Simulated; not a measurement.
# MgF2 (P4_2/mnm): Sb_Mg, q = +1

How does the lattice of MgF2 (P4_2/mnm) respond to Sb_Mg at charge +1, and which states lie at the filling edge? The model is a cell of 72 host atoms with 1 Mg taken out and 1 Sb put in.

Method: plane-wave PAW DFT, PBEsol; relaxation and single points of a defect supercell at fixed charge in a uniform background.

### Step 1. The starting structure

The cell holds 72 atoms: 23 Mg, 48 F and 1 Sb. Its edges and angles: a = 9.279 Å, b = 9.279 Å, c = 9.191 Å, α = 90.0°, β = 90.0°, γ = 90.0°. It derives from MgF2 (space group P4_2/mnm). Nearest the centre at fractional (0.500, 0.500, 0.667): Sb68 at 0.00 Å, F15 at 1.99 Å, F71 at 1.99 Å, F28 at 2.00 Å, F54 at 2.00 Å, F34 at 2.00 Å, F48 at 2.00 Å, Mg62 at 3.06 Å. The cell carries charge +1.

As a file:

```xyz
72
Lattice="9.2787 0.0000 0.0000 0.0000 9.2787 0.0000 0.0000 0.0000 9.1909" Properties=species:S:1:pos:R:3 pbc="T T T"
Mg    2.3197    2.3197    1.5318
Mg    0.0000    0.0000    0.0000
F     3.2315    3.2315    0.0000
F     3.7276    0.9118    1.5318
F     1.4079    1.4079    0.0000
F     0.9118    3.7276    1.5318
Mg    2.3197    2.3197    4.5955
Mg    0.0000    0.0000    3.0636
F     3.2315    3.2315    3.0636
F     3.7276    0.9118    4.5955
F     1.4079    1.4079    3.0636
F     0.9118    3.7276    4.5955
Mg    2.3197    2.3197    7.6591
Mg    0.0000    0.0000    6.1273
F     3.2315    3.2315    6.1273
F     3.7276    0.9118    7.6591
F     1.4079    1.4079    6.1273
F     0.9118    3.7276    7.6591
Mg    2.3197    6.9591    1.5318
Mg    0.0000    4.6394    0.0000
F     3.2315    7.8709    0.0000
F     3.7276    5.5512    1.5318
F     1.4079    6.0472    0.0000
F     0.9118    8.3669    1.5318
Mg    2.3197    6.9591    4.5955
Mg    0.0000    4.6394    3.0636
F     3.2315    7.8709    3.0636
F     3.7276    5.5512    4.5955
F     1.4079    6.0472    3.0636
F     0.9118    8.3669    4.5955
Mg    2.3197    6.9591    7.6591
Mg    0.0000    4.6394    6.1273
F     3.2315    7.8709    6.1273
F     3.7276    5.5512    7.6591
F     1.4079    6.0472    6.1273
F     0.9118    8.3669    7.6591
Mg    6.9591    2.3197    1.5318
Mg    4.6394    0.0000    0.0000
F     7.8709    3.2315    0.0000
F     8.3669    0.9118    1.5318
F     6.0472    1.4079    0.0000
F     5.5512    3.7276    1.5318
Mg    6.9591    2.3197    4.5955
Mg    4.6394    0.0000    3.0636
F     7.8709    3.2315    3.0636
F     8.3669    0.9118    4.5955
F     6.0472    1.4079    3.0636
F     5.5512    3.7276    4.5955
Mg    6.9591    2.3197    7.6591
Mg    4.6394    0.0000    6.1273
F     7.8709    3.2315    6.1273
F     8.3669    0.9118    7.6591
F     6.0472    1.4079    6.1273
F     5.5512    3.7276    7.6591
Mg    6.9591    6.9591    1.5318
Mg    4.6394    4.6394    0.0000
F     7.8709    7.8709    0.0000
F     8.3669    5.5512    1.5318
F     6.0472    6.0472    0.0000
F     5.5512    8.3669    1.5318
Mg    6.9591    6.9591    4.5955
Mg    4.6394    4.6394    3.0636
F     7.8709    7.8709    3.0636
F     8.3669    5.5512    4.5955
F     6.0472    6.0472    3.0636
F     5.5512    8.3669    4.5955
Mg    6.9591    6.9591    7.6591
Sb    4.6394    4.6394    6.1273
F     7.8709    7.8709    6.1273
F     8.3669    5.5512    7.6591
F     6.0472    6.0472    6.1273
F     5.5512    8.3669    7.6591
```

The host's dielectric constants go in as inputs: (2.03, 2.03, 2.06) for the electrons alone, (5.73, 5.73, 4.84) with the ions, from a response run on this crystal (DFPT, PBEsol) at that run's own cell.

The cell's shortest repeat is 9.2 Å.

### Step 2. Relaxation, PBEsol

Random displacements of about 0.05 Å break the site symmetry at the start, so that the relaxation can reach a distorted minimum if there is one. Forces are taken at one point at (¼, ¼, ¼). The cell holds 1 electron fewer than the neutral one, with a uniform background that keeps it neutral on the whole.

File qp1.relax/input.yaml:

```yaml
crystal:
  lattice:
    - [4.63936861, 0.0, 0.0]
    - [0.0, 4.63936861, 0.0]
    - [0.0, 0.0, 3.06364118]
  atoms:
    - { symbol: Mg, position: [0.5, 0.5, 0.5] }
    - { symbol: Mg, position: [0.0, 0.0, 0.0] }
    - { symbol: F, position: [0.69653738, 0.69653738, 0.0] }
    - { symbol: F, position: [0.80346262, 0.19653738, 0.5] }
    - { symbol: F, position: [0.30346262, 0.30346262, 0.0] }
    - { symbol: F, position: [0.19653738, 0.80346262, 0.5] }
  supercell: [2, 2, 3]
  defects: [{ substitution: { at: 67, symbol: Sb } }]
total_charge: 1
basis:
  ecutwfc: 420
  xc_grid: 2
hamiltonian:
  xc: pbesol
  pseudopotentials: { kind: paw, paw: { folder: soft_1 }, xc_functional: pbe }
kpoints:
  mp_grid: { grid: [1, 1, 1], shift: [0.25, 0.25, 0.25] }
scf:
  occupations: { method: fixed }
  max_iter: 100
output:
  forces: true
  charged_corrections: { epsilon: [2.03, 2.03, 2.06], static_epsilon: [5.73, 5.73, 4.84] }
relax:
  f_tol: 0.02
  max_steps: 80
  random_displacement: { amplitude: 0.05, seed: 6550 }
checkpoint:
  write: "../qp1.relax.run"
  compress: false
  write_wavefunctions: true
  write_every: 100000
```

On the command line:

```bash
> dft run input.yaml --threads 4 --pin off --max-ram 15073MiB --backend cpu --events-out ev --progress --plain --runs-dir out
```

Numbers of over 12 decimals in the logs are rounded to 6 here.

Output:

```text
[... repeated set-up lines and file paths are left out, and long positions are rounded to six places ...]
Engine: dft, aarch64-unknown-linux-gnu
Pseudopotentials: kind: paw
Pseudopotential: Mg, paw, valence charge 10, recommended cutoff 420 eV (normal), soft_1/Mg.paw
Pseudopotential: F, paw, valence charge 7, recommended cutoff 420 eV (normal), soft_1/F.paw
Pseudopotential: Sb, paw, valence charge 15, recommended cutoff 420 eV (normal), soft_1/Sb.paw
Functional definition: PBEsol
  exchange = pbesol_x
  correlation = pbesol_c
Crystal: 72 atoms, lattice volume = 791.292 Å³
Basis set: ecut = 420 eV, 15483 PW (Γ), exchange–correlation on 128×128×128 points (8 copies of the dense FFT grid, shifted against one another)
Bands: 362, of which v1, the nominal top of the filled ones, is band 290 counted from 1 (289 counted from 0)
Symmetry: 1 space group operations
k-points: 1
Non-local potential: Mg, projectors of the file, l = 0: 3, l = 1: 2, l = 2: 1
Non-local potential: F, projectors of the file, l = 0: 2, l = 1: 2, l = 2: 1
Non-local potential: Sb, projectors of the file, l = 0: 2, l = 1: 2, l = 2: 2, l = 3: 1
PAW form: soft (Blöchl's): semilocal exchange-correlation on the pseudo side does not see the compensation charge
PAW frozen core: Mg, regenerated for the run's functional, and the local potential with it (the file was generated under x = pbe(κ = 0.804, μ = 0.219515), c = pbe(β = 0.066725))
PAW frozen core: F, regenerated for the run's functional, and the local potential with it (the file was generated under x = pbe(κ = 0.804, μ = 0.219515), c = pbe(β = 0.066725))
PAW frozen core: Sb, regenerated for the run's functional, and the local potential with it (the file was generated under x = pbe(κ = 0.804, μ = 0.219515), c = pbe(β = 0.066725))
PAW one-centre angular grid: Mg, 110 points (default); XC on 64 Gauss nodes
PAW one-centre angular grid: F, 110 points (default); XC on 64 Gauss nodes
PAW one-centre angular grid: Sb, 590 points (default); XC on 64 Gauss nodes
Initial density: superposition of atomic densities (chi_scale 0.1, normalization cell, long waves kept (reshape's long-wave potential 0.16 eV rms))
Initial wavefunctions: pseudopotential atomic-orbital guess
Functional: x = pbesol(κ = 0.804, μ = 0.123457), c = pbesol(β = 0.046)
SCF iter   1: F=—  HF=-88950.923297 eV  |F-HF|=—  |Δ(HF+E_count)|=         —  Δρ=1.15e-1  dr2=7.22e1  ethr=3.10e-3  ⟨swp⟩=5.0  Hψ=1126  notcnv=0  defer=68
preconditioner: auto → Resta (q_TF=auto, 2.591 Å⁻¹)  ε∞=3.0  [insulator: Δε(μ)=3.368 eV  Ē_g=18.333 eV  n_scr=250 (ndim 8)  ℏωp=25.9 eV  f_vac=0.004  ε∞_Penn≈3.0]
SCF iter   2: F=—  HF=-88928.824916 eV  |F-HF|=—  |Δ(HF+E_count)|=    2.21e1  Δρ=4.88e-2  dr2=1.66e1  ethr=3.10e-3  ⟨swp⟩=3.0  Hψ=662  notcnv=0  defer=70
SCF iter   3: F=—  HF=-88925.342580 eV  |F-HF|=—  |Δ(HF+E_count)|=    3.48e0  Δρ=1.90e-2  dr2=2.98e0  ethr=2.87e-3  ⟨swp⟩=2.0  Hψ=569  notcnv=0  defer=70
SCF iter   4: F=—  HF=-88924.585103 eV  |F-HF|=—  |Δ(HF+E_count)|=   7.57e-1  Δρ=4.35e-3  dr2=1.80e-1  ethr=5.14e-4  ⟨swp⟩=2.0  Hψ=530  notcnv=0  defer=70
SCF iter   5: F=—  HF=-88924.588207 eV  |F-HF|=—  |Δ(HF+E_count)|=   3.10e-3  Δρ=1.60e-3  dr2=1.42e-2  ethr=3.11e-5  ⟨swp⟩=3.0  Hψ=567  notcnv=0  defer=70
SCF iter   6: F=—  HF=-88924.599548 eV  |F-HF|=—  |Δ(HF+E_count)|=   1.13e-2  Δρ=1.30e-3  dr2=7.72e-3  ethr=2.45e-6  ⟨swp⟩=3.0  Hψ=567  notcnv=0  defer=70
SCF iter   7: F=—  HF=-88924.600009 eV  |F-HF|=—  |Δ(HF+E_count)|=   4.61e-4  Δρ=1.73e-4  dr2=1.44e-4  ethr=1.33e-6  ⟨swp⟩=2.0  Hψ=557  notcnv=0  defer=70
SCF iter   8: F=—  HF=-88924.600217 eV  |F-HF|=—  |Δ(HF+E_count)|=   2.08e-4  Δρ=8.87e-5  dr2=3.70e-5  ethr=2.49e-8  ⟨swp⟩=2.0  Hψ=564  notcnv=0  defer=70
SCF iter   9: F=-88924.600230 eV  HF=-88924.600231 eV  |F-HF|=1.01e-6  |Δ(HF+E_count)|=   1.39e-5  Δρ=2.56e-5  dr2=3.20e-6  ethr=1.72e-9  ⟨swp⟩=5.0  Hψ=1288  notcnv=0
SCF 1 converged in 9 iterations: F = -88924.600230 eV  dr2 = 3.20e-6
  greatest PAW one-centre occupation: 1.000 electrons in one spin orbital (limit 2), on the Mg atom at site 49 (counted from 0), in its partial waves of l = 0
relax step   1: F+E_penalty+E_count = -88924.60023030 eV  Δ(F+E_penalty+E_count) = +0.000e0 eV  max|allowed force component| = 2.417e0 eV/Å  Δτ_max = 0.0000 Å  (9 SCF iters, dr2 threshold 1.00e-5 eV, accepted)
[... the SCF cycles and remarks between the steps are left out from here to the last step ...]
relax step   2: F+E_penalty+E_count = -88926.68984572 eV  Δ(F+E_penalty+E_count) = -2.090e0 eV  max|allowed force component| = 8.443e-1 eV/Å  Δτ_max = 0.1325 Å  (5 SCF iters, dr2 threshold 1.00e-4 eV, accepted)
relax step   3: F+E_penalty+E_count = -88927.24617722 eV  Δ(F+E_penalty+E_count) = -5.563e-1 eV  max|allowed force component| = 1.411e-1 eV/Å  Δτ_max = 0.0807 Å  (6 SCF iters, dr2 threshold 4.45e-5 eV, accepted)
relax step   4: F+E_penalty+E_count = -88927.26164581 eV  Δ(F+E_penalty+E_count) = -1.547e-2 eV  max|allowed force component| = 7.916e-2 eV/Å  Δτ_max = 0.0914 Å  (7 SCF iters, dr2 threshold 1.24e-6 eV, accepted)
relax step   5: F+E_penalty+E_count = -88927.27154925 eV  Δ(F+E_penalty+E_count) = -9.903e-3 eV  max|allowed force component| = 2.097e-2 eV/Å  Δτ_max = 0.0962 Å  (8 SCF iters, accepted)
SCF iter   1: F=—  HF=-88927.270014 eV  |F-HF|=—  |Δ(HF+E_count)|=         —  Δρ=3.04e-4  dr2=5.22e-4  ethr=1.52e-6  ⟨swp⟩=5.0  Hψ=695  notcnv=0  defer=70
SCF iter   2: F=—  HF=-88927.269895 eV  |F-HF|=—  |Δ(HF+E_count)|=   1.19e-4  Δρ=1.41e-4  dr2=5.99e-5  ethr=9.00e-8  ⟨swp⟩=2.0  Hψ=587  notcnv=0  defer=69
SCF iter   3: F=—  HF=-88927.271790 eV  |F-HF|=—  |Δ(HF+E_count)|=   1.89e-3  Δρ=5.32e-5  dr2=1.04e-5  ethr=1.03e-8  ⟨swp⟩=2.0  Hψ=544  notcnv=0  defer=68
SCF iter   4: F=—  HF=-88927.271789 eV  |F-HF|=—  |Δ(HF+E_count)|=   2.18e-7  Δρ=1.85e-5  dr2=1.34e-6  ethr=1.80e-9  ⟨swp⟩=2.0  Hψ=544  notcnv=0  defer=68
SCF iter   5: F=-88927.271789 eV  HF=-88927.271789 eV  |F-HF|=2.92e-9  |Δ(HF+E_count)|=   6.51e-8  Δρ=3.08e-6  dr2=5.92e-8  ethr=1.72e-11  ⟨swp⟩=3.0  Hψ=1501  notcnv=0
SCF 6 converged in 5 iterations: F = -88927.271789 eV  dr2 = 5.92e-8
relax step   6: F+E_penalty+E_count = -88927.27178950 eV  Δ(F+E_penalty+E_count) = -2.402e-4 eV  max|allowed force component| = 4.928e-3 eV/Å  Δτ_max = 0.0041 Å  (5 SCF iters, accepted)
NSCF: frozen V_eff on 1 k-points
the band table was solved once a step of the walk had ended and its energy, with any forces and stress, was formed, with the checks that follow a solve (1492 applications of the Hamiltonian). They found nothing against the state; [...]
SCF converged after 5 iterations
Free energy (F): -88927.271789 eV
Harris-Foulkes:  -88927.271789 eV  (|F-HF|=2.92e-9)
Internal energy: -88927.271789 eV  (E = F + TS)
E sigma→0 (E₀):  -88927.271789 eV
Fermi energy:    3.936226 eV
--- Per-component energies (eV) ---
  E_band       = -9621.304323
  E_kinetic    = 11334.072835
  E_local      = -65901.928364  (includes V_loc(G=0)·N_el)
  E_nonlocal   = 9078.886972
  E_hartree    = 23146.194088
  E_xc         = -4375.412329
  E_vxc        = -5614.908448  (∫ρ·V_xc dr)
  E_paw        = -20642.669687  (= ΣΔE_a)
  E_vpaw       = -4809.845922  (= ΣTr[D̂ρ^β])
  E_aug_tail   = 0.029669  (compensation charges beyond the density's cutoff)
  E_ewald      = -41570.167910
  E_core_change = 3.722936  (= ΣΔE_core)
  E_smearing   = -0.000000  (= −TS)
  E_closure    = 0.000000  (closes the sum)
  E_deformation_potential = 13.098452  (in the stress; not in F)
  Σ components = -88927.271789   (vs F -88927.271789, Δ=0.00e0)
--- Forces (eV/Å), atoms counted from 1 ---
  atom   1  Mg    -0.00024682    -0.00018516    -0.00003655
  atom   2  Mg     0.00059092    -0.00079045     0.00019860
  [... 12 atoms left out ...]
  atom  15  F     -0.00121605    -0.00076582     0.00001095
  [... 12 atoms left out ...]
  atom  28  F     -0.00264737     0.00258282    -0.00303394
  [... 5 atoms left out ...]
  atom  34  F     -0.00272058     0.00257073     0.00301620
  atom  35  F     -0.00049361    -0.00036208    -0.00001586
  [... 12 atoms left out ...]
  atom  48  F      0.00061584    -0.00097441     0.00098947
  [... 5 atoms left out ...]
  atom  54  F      0.00061674    -0.00099007    -0.00090950
  [... 1 atom left out ...]
  atom  56  Mg    -0.00035966     0.00054853    -0.00080510
  [... 5 atoms left out ...]
  atom  62  Mg    -0.00045323     0.00064270     0.00090798
  [... 5 atoms left out ...]
  atom  68  Sb     0.00419305    -0.00492688    -0.00011436
  [... 2 atoms left out ...]
  atom  71  F      0.00142607     0.00174981     0.00003755
  [... 1 atom left out ...]
  max |Σ_I F_I| component: 9.25e-5 eV/Å
--- Charged-cell corrections in eV (Makov–Payne, q = +1.000 e, ε = [5.730, 5.730, 4.840]) ---
  F (periodic)     = -88927.271789  (uncorrected; the corrections below are reported, never added to it)
  E_corr1          = +0.406973  (monopole, q²α_M/2ε̄L, of the cell on which ε is isotropic)
  F Makov-Payne    = -88926.864817  (F + E_corr1; no measured alignment; for a localised charge, not one spread in a band: unchecked)
  no potential alignment in this run, which stands beside a crystal: run the host's input off dft write-host-input, and read the two finished runs by dft place-levels (neither reads a slab, a wire or a sheet, whose cell leaves a vacuum)
--- Band table (eV) ---
  k-point 0: bands = ["-68.0229", "-68.0202", "-67.9250", "-67.9239", [... 354 left out ...] "18.0817", "18.1220", "18.1518", "18.1996"]
--- Relaxed structure (6 steps of the walk, 6 accepted, 0 SCFs on fresh bases) ---
  F+E_penalty+E_count = -88927.27178950 eV   max|allowed force component| = 4.928e-3 eV/Å
  atoms:
    - { symbol: Mg, position: [0.249752, 0.252122, 0.166518] }
    - { symbol: Mg, position: [0.000367, -0.000442, 0.002259] }
    [... 12 atoms left out ...]
    - { symbol: F, position: [0.331273, 0.345115, 0.666513] }
    [... 12 atoms left out ...]
    - { symbol: F, position: [0.402558, 0.597384, 0.496278] }
    [... 5 atoms left out ...]
    - { symbol: F, position: [0.402544, 0.597369, 0.836749] }
    - { symbol: F, position: [0.154285, 0.650079, 0.666510] }
    [... 12 atoms left out ...]
    - { symbol: F, position: [0.607785, 0.392345, 0.466154] }
    [... 5 atoms left out ...]
    - { symbol: F, position: [0.607710, 0.392271, 0.866872] }
    [... 1 atom left out ...]
    - { symbol: Mg, position: [0.497782, 0.502144, 0.010433] }
    [... 5 atoms left out ...]
    - { symbol: Mg, position: [0.497792, 0.502152, 0.322594] }
    [... 5 atoms left out ...]
    - { symbol: Sb, position: [0.516556, 0.483348, 0.666514] }
    [... 2 atoms left out ...]
    - { symbol: F, position: [0.654770, 0.668613, 0.666509] }
    [... 1 atom left out ...]
```

Run time: 90 s. Hardware: 4 threads of Arm Neoverse V1, shared host; peak memory 1.8 GiB; 5.6 min of CPU time.

The steps of the relaxation:

| step | energy less that of the first step (eV) | largest force component (eV/Å) |
| --- | --- | --- |
| 1 | 0.0000 | 2.4172 |
| 2 | -2.0896 | 0.8443 |
| 3 | -2.6459 | 0.1411 |
| 4 | -2.6614 | 0.0792 |
| 5 | -2.6713 | 0.0210 |
| 6 | -2.6716 | 0.0049 |

The atoms that moved most (Å, from the sites as typed, ahead of the random displacement):

| atom | dx | dy | dz | length |
| --- | --- | --- | --- | --- |
| F54 | 0.088 | -0.088 | 0.310 | 0.334 |
| F48 | 0.089 | -0.087 | -0.310 | 0.334 |
| Sb68 | 0.154 | -0.154 | 0.000 | 0.218 |
| F15 | -0.157 | -0.029 | 0.000 | 0.160 |
| F71 | 0.029 | 0.157 | 0.000 | 0.159 |
| F53 | -0.057 | 0.105 | 0.000 | 0.119 |
| F51 | -0.104 | 0.057 | 0.000 | 0.119 |
| Mg49 | 0.076 | -0.076 | 0.043 | 0.116 |

The largest force component ends at 0.0049 eV/Å, within the tolerance of 0.02 eV/Å. The energy fell by 2.67 eV, counted from the randomly displaced start.

Neighbours of Sb68 at the end:

```csv
atom,distance (Å)
F71,2.145
F15,2.145
F34,2.165
F28,2.165
F54,2.196
F48,2.196
Mg56,3.171
Mg62,3.171
F53,3.204
F51,3.205
```

(Continued in part 2 of 2.)

[Logs are printed without paths, hosts, clocks, repeated set-up lines and the standing remarks that a program may print on its own settings, such as how far it seeks lower states.]

[Hosts, paths, dates, database ids (printed as entryN), source tags and the programs' standing remarks are cut or masked in the printed files.]

[A defect's name tells the site on which it was built; relaxed atoms can leave that site.]

[For some hosts the program warned that the k-mesh of the response run may be too coarse for force constants and the static dielectric constant; such warnings are not shown here.]
